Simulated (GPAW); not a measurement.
# Cost against accuracy in the optics of Cu3N

Settings are changed, step by step, from a base run on Cu3N. The cell comes from an older database entry, whose edges can differ from later determinations, mostly by under a per cent.

Program: GPAW 26.7.0. Level of theory: DFT, LDA, plane-wave PAW (GPAW data sets), scalar-relativistic, RPA, optical limit. Results are calculated unless marked as measured.

Report form: the programs' logs are mostly left out.

The database entry behind the starting cell differs from later determinations by our own check (0.1 to 0.3 % short, probably kX units), so it need not match the best structure at ambient conditions.

## Step 1: The structure

It takes space group Pm-3m (No. 221, cubic). The conventional cell has a = 3.807 Å, b = 3.807 Å, c = 3.807 Å, α = 90.00°, β = 90.00°, γ = 90.00°. Cu has 2 N at 1.90 Å nearest. Nearest to N lie 6 Cu at 1.90 Å. Farther neighbours and most contacts between anions are not listed.

Structure file:

```xyz
4
Lattice="3.8070 0.0000 0.0000 0.0000 3.8070 0.0000 0.0000 0.0000 3.8070" Properties=species:S:1:pos:R:3 pbc="T T T"
Cu    0.0000    0.0000    1.9035
Cu    0.0000    1.9035    0.0000
Cu    1.9035    0.0000    0.0000
N     0.0000    0.0000    0.0000
```

## Step 2: Bands for the response

At the fixed density, many empty bands are solved on the mesh of the response, since the spectrum sums over them.

This step: DFT, LDA, plane-wave PAW (GPAW data sets), scalar-relativistic, bands at fixed density (GPAW 26.7.0).

File nscf.py:

```python
from ase.dft.bandgap import bandgap
from gpaw import GPAW, FermiDirac

calc = GPAW('gs.gpw').fixed_density(kpts={'size': (8, 8, 8), 'gamma': True}, nbands=41, convergence={'bands': 35},
                                    occupations=FermiDirac(0.001), txt='nscf.txt')
print('gap (eV)', bandgap(calc, output=None)[0])
print('direct gap (eV)', bandgap(calc, direct=True, output=None)[0])
calc.write('full.gpw', mode='all')
```

On the command line:

```bash
$ OMP_NUM_THREADS=1 python nscf.py
```

Elapsed: 21 s, on 1 thread of Intel Xeon 6975P-C (Granite Rapids), shared host; peak memory 0.17 GiB.

Numbers from this step:

| Property | Result |
| --- | --- |
| gap on the k-mesh | 0.1625 eV |
| direct gap on the mesh | 0.6879 eV |

## Step 3: Dielectric function, RPA

Local fields let the induced charge screen the field inside the cell, which as a rule lowers ε, most along directions where the density is uneven.

This step: DFT, LDA, plane-wave PAW (GPAW data sets), scalar-relativistic, RPA, optical limit (GPAW 26.7.0).

File df.py:

```python
from gpaw.response.df import DielectricFunction

df = DielectricFunction('full.gpw', frequencies={'type': 'nonlinear', 'domega0': 0.03, 'omega2': 8},
                        ecut=50,
                        eta=0.15,
                        nbands=35,
                        txt='df.txt')
for direction in ['x']:
    df.get_dielectric_function(xc='RPA', direction=direction, filename=f'df_{direction}.csv')
```

On the command line:

```bash
$ OMP_NUM_THREADS=1 python df.py
```

It took 4.8 s on 1 thread; peak memory 0.23 GiB.

Numbers from this step:

| Quantity | Value |
| --- | --- |
| electronic dielectric constant ε∞, mean over x, y and z (by symmetry where fewer were run) | 16.84 |

The Im ε, E ∥ x has structure finer than the step of the table below, so its rows give means over 1 eV, whole bins alone (the curve runs from 0 to 18.7 eV). Peaks (eV: height): 1.3: 21.0, 2.6: 11.4, 3.7: 10.2.

Sum at mesh points, not converged in k; values under the direct gap are tails of Lorentzian lines. The Im ε, E ∥ x by photon energy; means over each step:

```
photon energy (eV)  Im ε, E ∥ x
                 1         11.3
                 2         8.15
                 3         7.87
                 4         6.76
                 5         4.59
                 6         4.44
                 7         3.68
                 8         3.03
                 9         2.91
                10         2.47
                11         1.59
                12         1.28
                13         1.21
                14        0.910
                15        0.738
                16        0.598
                17        0.444
                18        0.480
```

## Step 4: Broadening, 0.02 eV

The broadening is typed; it stands in for lifetimes and for the finite mesh, and it sets peak heights.

df.py: that of step 3 with these lines changed.

```diff
@@ -4,3 +4,3 @@
                         ecut=50,
-                        eta=0.15,
+                        eta=0.02,
                         nbands=35,
```

On the command line:

```bash
$ OMP_NUM_THREADS=1 python df.py
```

It took 4.5 s on 1 thread; peak memory 0.23 GiB.

Numbers from this step:

| Item | Value |
| --- | --- |
| electronic dielectric constant ε∞, mean over x, y and z (by symmetry where fewer were run) | 17.04 |

The Im ε has structure finer than the step of the table below, so its rows give means over 0.5 eV, whole bins alone (the curve runs from 0 to 18.7 eV). Peaks (eV: height): base run 1.31: 21.0, 2.59: 11.4, 3.68: 10.2; broadening, 0.02 eV 0.75: 38.5, 1.35: 43.6, 1.49: 23.6, 2.17: 15.1, 2.32: 15.6, 2.59: 23.0, 3.76: 17.4.

The runs together. The Im ε by photon energy; means over each step:

```
photon energy (eV)  base run  broadening, 0.02 eV
               0.5      3.55                 3.25
               1.0      10.5                 10.4
               1.5      14.3                 18.4
               2.0      6.75                 5.61
               2.5      9.77                 12.2
               3.0      6.49                 5.09
               3.5      8.99                 10.1
               4.0      6.55                 6.51
               4.5      4.39                 3.86
               5.0      4.69                 4.83
               5.5      4.23                 3.93
               6.0      4.64                 5.05
               6.5      4.14                 4.12
               7.0      3.76                 3.91
               7.5      3.18                 3.14
               8.0      2.94                 2.86
               8.5      3.06                 3.15
               9.0      2.95                 3.04
               9.5      2.74                 2.77
              10.0      2.43                 2.36
              10.5      2.16                 2.29
              11.0      1.53                 1.43
              11.5      1.27                 1.21
              12.0      1.25                 1.17
              12.5      1.40                 1.42
              13.0      1.22                 1.24
              13.5      1.01                 1.00
              14.0     0.895                0.862
              14.5     0.798                0.766
              15.0     0.752                0.762
              15.5     0.687                0.674
              16.0     0.617                0.626
              16.5     0.461                0.410
              17.0     0.430                0.382
              17.5     0.462                0.456
              18.0     0.478                0.468
```

ε∞ goes from 16.8 to 17.0, at about the same cost with the bands' step included (this step alone took 4.5 s, against 4.8 s).

## Step 5: A changed input

In this try the input is made faulty on purpose, to show what that does.

df.py: that of step 4 with these lines changed.

```diff
@@ -3,4 +3,4 @@
 df = DielectricFunction('full.gpw', frequencies={'type': 'nonlinear', 'domega0': 0.03, 'omega2': 8},
-                        ecut=50,
-                        eta=0.02,
+                        ecut=1,
+                        eta=0.15,
                         nbands=35,
```

On the command line:

```bash
$ OMP_NUM_THREADS=1 python df.py
```

The job ended after 4.2 s (1 thread; peak memory 0.22 GiB).

The run finished. A setting was moved off its sound value on purpose, so it serves as a test and not as the result.

The fault put into the input: a local-field cutoff so low that hardly any G vector is left.

The cure is to go back to the base run's input.

ε∞ goes from 16.8 to 17.8, at about the same cost with the bands' step included (this step alone took 4.2 s, against 4.8 s).

The runs together. Table of Im ε by photon energy; read off at these points:

```
photon energy (eV)  sound run  this run
              0.00          0         0
              0.50       2.62      2.78
              0.78       8.99      9.48
              1.00       7.57      8.11
              1.31       21.0      22.2
              1.50       14.3      14.9
              2.00       5.95      6.44
              2.50       10.5      11.5
              2.59       11.4      12.2
              3.00       5.63      6.00
              3.50       9.03      9.73
              3.68       10.2      10.6
              4.00       6.14      6.28
              4.50       4.27      4.51
              5.00       4.56      4.75
              5.50       4.15      4.32
              6.00       4.63      4.68
              6.50       4.02      4.03
              7.00       3.87      3.99
              7.50       3.14      3.26
              8.00       2.80      2.95
              8.50       3.21      3.36
              9.00       3.08      3.49
              9.50       2.75      3.00
             10.00       2.38      2.56
             10.50       2.11      2.28
             11.00       1.50      1.60
             11.50       1.31      1.47
             12.00       1.28      1.60
             12.50       1.43      1.76
             13.00       1.20      1.30
             13.50      0.999      1.18
             14.00      0.862      1.03
             14.50      0.806     0.942
             15.00      0.761     0.863
             15.50      0.673     0.788
             16.00      0.621     0.598
             16.50      0.447     0.467
             17.00      0.422     0.458
             17.50      0.472     0.523
             18.00      0.478     0.520
             18.50      0.503     0.553
```

## Step 6: Fewer bands

The geometry of step 3 again, with the band count changed.

How many empty bands does the window need?

File df.py:

```python
from gpaw.response.df import DielectricFunction

df = DielectricFunction('full.gpw', frequencies={'type': 'nonlinear', 'domega0': 0.03, 'omega2': 8},
                        ecut=50,
                        eta=0.15,
                        nbands=24,
                        txt='df.txt')
for direction in ['x']:
    df.get_dielectric_function(xc='RPA', direction=direction, filename=f'df_{direction}.csv')
```

On the command line:

```bash
$ OMP_NUM_THREADS=1 python df.py
```

The job ended after 3.9 s (1 thread; peak memory 0.23 GiB).

Read-outs, printed or worked out from the files:

| Quantity | Value |
| --- | --- |
| electronic dielectric constant ε∞, mean over x, y and z (by symmetry where fewer were run) | 16.50 |

The runs together. Table of Im ε by photon energy; read off at these points:

```
photon energy (eV)  base run  fewer bands
              0.00         0            0
              0.50      2.62         2.61
              0.78      8.99         8.95
              1.00      7.57         7.52
              1.31      21.0         20.9
              1.50      14.3         14.3
              2.00      5.95         5.93
              2.50      10.5         10.5
              2.59      11.4         11.4
              3.00      5.63         5.64
              3.50      9.03         9.03
              3.68      10.2         10.2
              4.00      6.14         6.20
              4.50      4.27         4.32
              5.00      4.56         4.62
              5.50      4.15         4.18
              6.00      4.63         4.71
              6.50      4.02            -
              7.00      3.87            -
              7.50      3.14            -
              8.00      2.80            -
              8.50      3.21            -
              9.00      3.08            -
              9.50      2.75            -
             10.00      2.38            -
             10.50      2.11            -
             11.00      1.50            -
             11.50      1.31            -
             12.00      1.28            -
             12.50      1.43            -
             13.00      1.20            -
             13.50     0.999            -
             14.00     0.862            -
             14.50     0.806            -
             15.00     0.761            -
             15.50     0.673            -
             16.00     0.621            -
             16.50     0.447            -
             17.00     0.422            -
             17.50     0.472            -
             18.00     0.478            -
             18.50     0.503            -
```

ε∞ goes from 16.8 to 16.5, at about the same cost with the bands' step included (this step alone took 3.9 s, against 4.8 s).

## Step 7: The ladder

Missteps, static runs and runs along another axis are left out of this table.

Times include the step that made the bands; memory is that of the last step alone.

Times are for 1 thread of Intel Xeon 6975P-C (Granite Rapids), shared host. Results by setting:

```
no.                       run  electronic dielectric constant ε∞, mean over x, y and z (by symmetry where fewer were run)  time  memory (GiB)
  1  dielectric function, RPA                                                                                       16.84  26 s          0.23
  2       broadening, 0.02 eV                                                                                       17.04  26 s          0.23
  3               fewer bands                                                                                       16.50  25 s          0.23
```

## Step 8: Results

| Item | Value |
| --- | --- |
| electronic dielectric constant ε∞, mean over x, y and z (by symmetry where fewer were run) (RPA) | 16.8 |

ε∞, missteps apart, moves most in “fewer bands” (-2 %) and “broadening, 0.02 eV” (+1 %). On the mesh the gap is 0.16 eV and the least direct gap 0.69 eV, so on this mesh the band edges lie at different points. Across the runs of step 7 the electronic dielectric constant ε∞, mean over x, y and z (by symmetry where fewer were run) runs from 16.5 (fewer bands) to 17.0 (broadening, 0.02 eV). Excitons and phonon-assisted transitions are missing; LDA gaps are as a rule too small, which pulls the onset down and ε∞ up. The curves end at 19 eV, about where the summed bands run out. The gap is small and seen on the mesh alone; bands may touch between the points, and no carriers' term was added. In this version of GPAW the matrix elements of the optical limit are incomplete, which can lower ε − 1 by up to a tenth where first-row anions or d states rule, and shift it by more in d metals. In the base run the sum runs over mesh points 0.21 Å⁻¹ apart with no interpolation, so peaks are partly noise of the mesh; over so small a direct gap single mesh points weigh heavily, so ε∞, n and their changes from run to run can be far off.

[Machine, clock and banner lines and Python warnings are left out of the logs.]

[Logs are printed without paths, hosts, clocks, repeated set-up lines and the standing remarks that a program may print on its own settings, such as how far it seeks lower states.]

[Hosts, paths, dates, database ids (printed as entryN), source tags and the programs' standing remarks are cut or masked in the printed files.]
